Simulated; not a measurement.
## Ge (Fd-3m, 2 atoms in the cell): energy less the reference against strain, fitted and tested on a withheld row

System: Ge (Fd-3m, 2 atoms in the cell), 2 Ge in the cell. From the study “Ge (Fd-3m, 2 atoms in the cell): modes against uniaxial strain along [110]”.

Method: DFT r2SCAN, scalar-relativistic, plane waves, PAW; PAW set soft_1. Settings shared by all rows: cutoff 500 eV, 12×12×12 k-mesh, Gaussian occupations, smearing width 0.02 eV. The PAW files were made for PBE; the program adapts parts of them to the functional of the run, but their partial waves stay those of PBE, an approximation that was not tested in this session. Only the zone centre was solved, so an instability at another wavevector cannot show here. The k mesh is shifted off Γ, so the gap on the mesh misses a band edge that lies there. The shift also lowers the symmetry that the program can use, which splits degenerate modes slightly; labels are left out.

Stress is positive in compression; energies are extrapolated to zero smearing, and E0 is that at rest; the edges not held and the atoms are relaxed in each cell; all runs use 12×12×12 k points and Gaussian smearing of 0.02 eV.

Results; the value marked ? is withheld:

```csv
strain (%),energy less the reference (meV/atom)
-4,17.03
-3,9.37
-2,4.08
-1,?
0,0.00
1,0.96
2,3.75
3,8.24
4,14.33
```

**Question.** What energy less the reference should the row at strain = -1 % hold? Fit a suitable law to the other rows.

**Law.** Counted from rest, the energy starts with the square of the strain, and a cubic term holds the first anharmonic part. In symbols, E = c2 x² + c3 x³, x in %, with energy less the reference in meV/atom.

**Fit.** Least squares on 7 rows gives c2 = 0.97956 and c3 = -0.021062.

```csv
strain (%),computed,fit,computed − fit
-4,17.03,17.021,0.009
-3,9.37,9.385,-0.015
-2,4.08,4.087,-0.007
1,0.96,0.958,0.002
2,3.75,3.750,0.000
3,8.24,8.247,-0.007
4,14.33,14.325,0.005
```

The cubic term is negative, so stretching costs less than compression of the same size.

**Prediction.** At strain = -1 % the law predicts 1.001 meV/atom. The computed value is 1.00 meV/atom, within one unit of its last digit of the prediction. The row lies between fitted rows, so this is an interpolation. The miss is of the size of the rounding of the printed values.

Measured cost of this study's runs, whether or not they are used above (r2SCAN, Ge, 2 atoms, k-mesh 12×12×12, cutoff 500 eV), all on 4 threads of Arm Neoverse V1, shared host:

| run | runs | wall time |
| --- | --- | --- |
| cell relaxation | 10 | 7.8 to 66 s each |
| DFPT phonons | 9 | 47 s to 2.8 min each |

[Logs are printed without paths, hosts, clocks, repeated set-up lines and the standing remarks that a program may print on its own settings, such as how far it seeks lower states.]

[Hosts, paths, dates, database ids (printed as entryN), source tags and the programs' standing remarks are cut or masked in the printed files.]
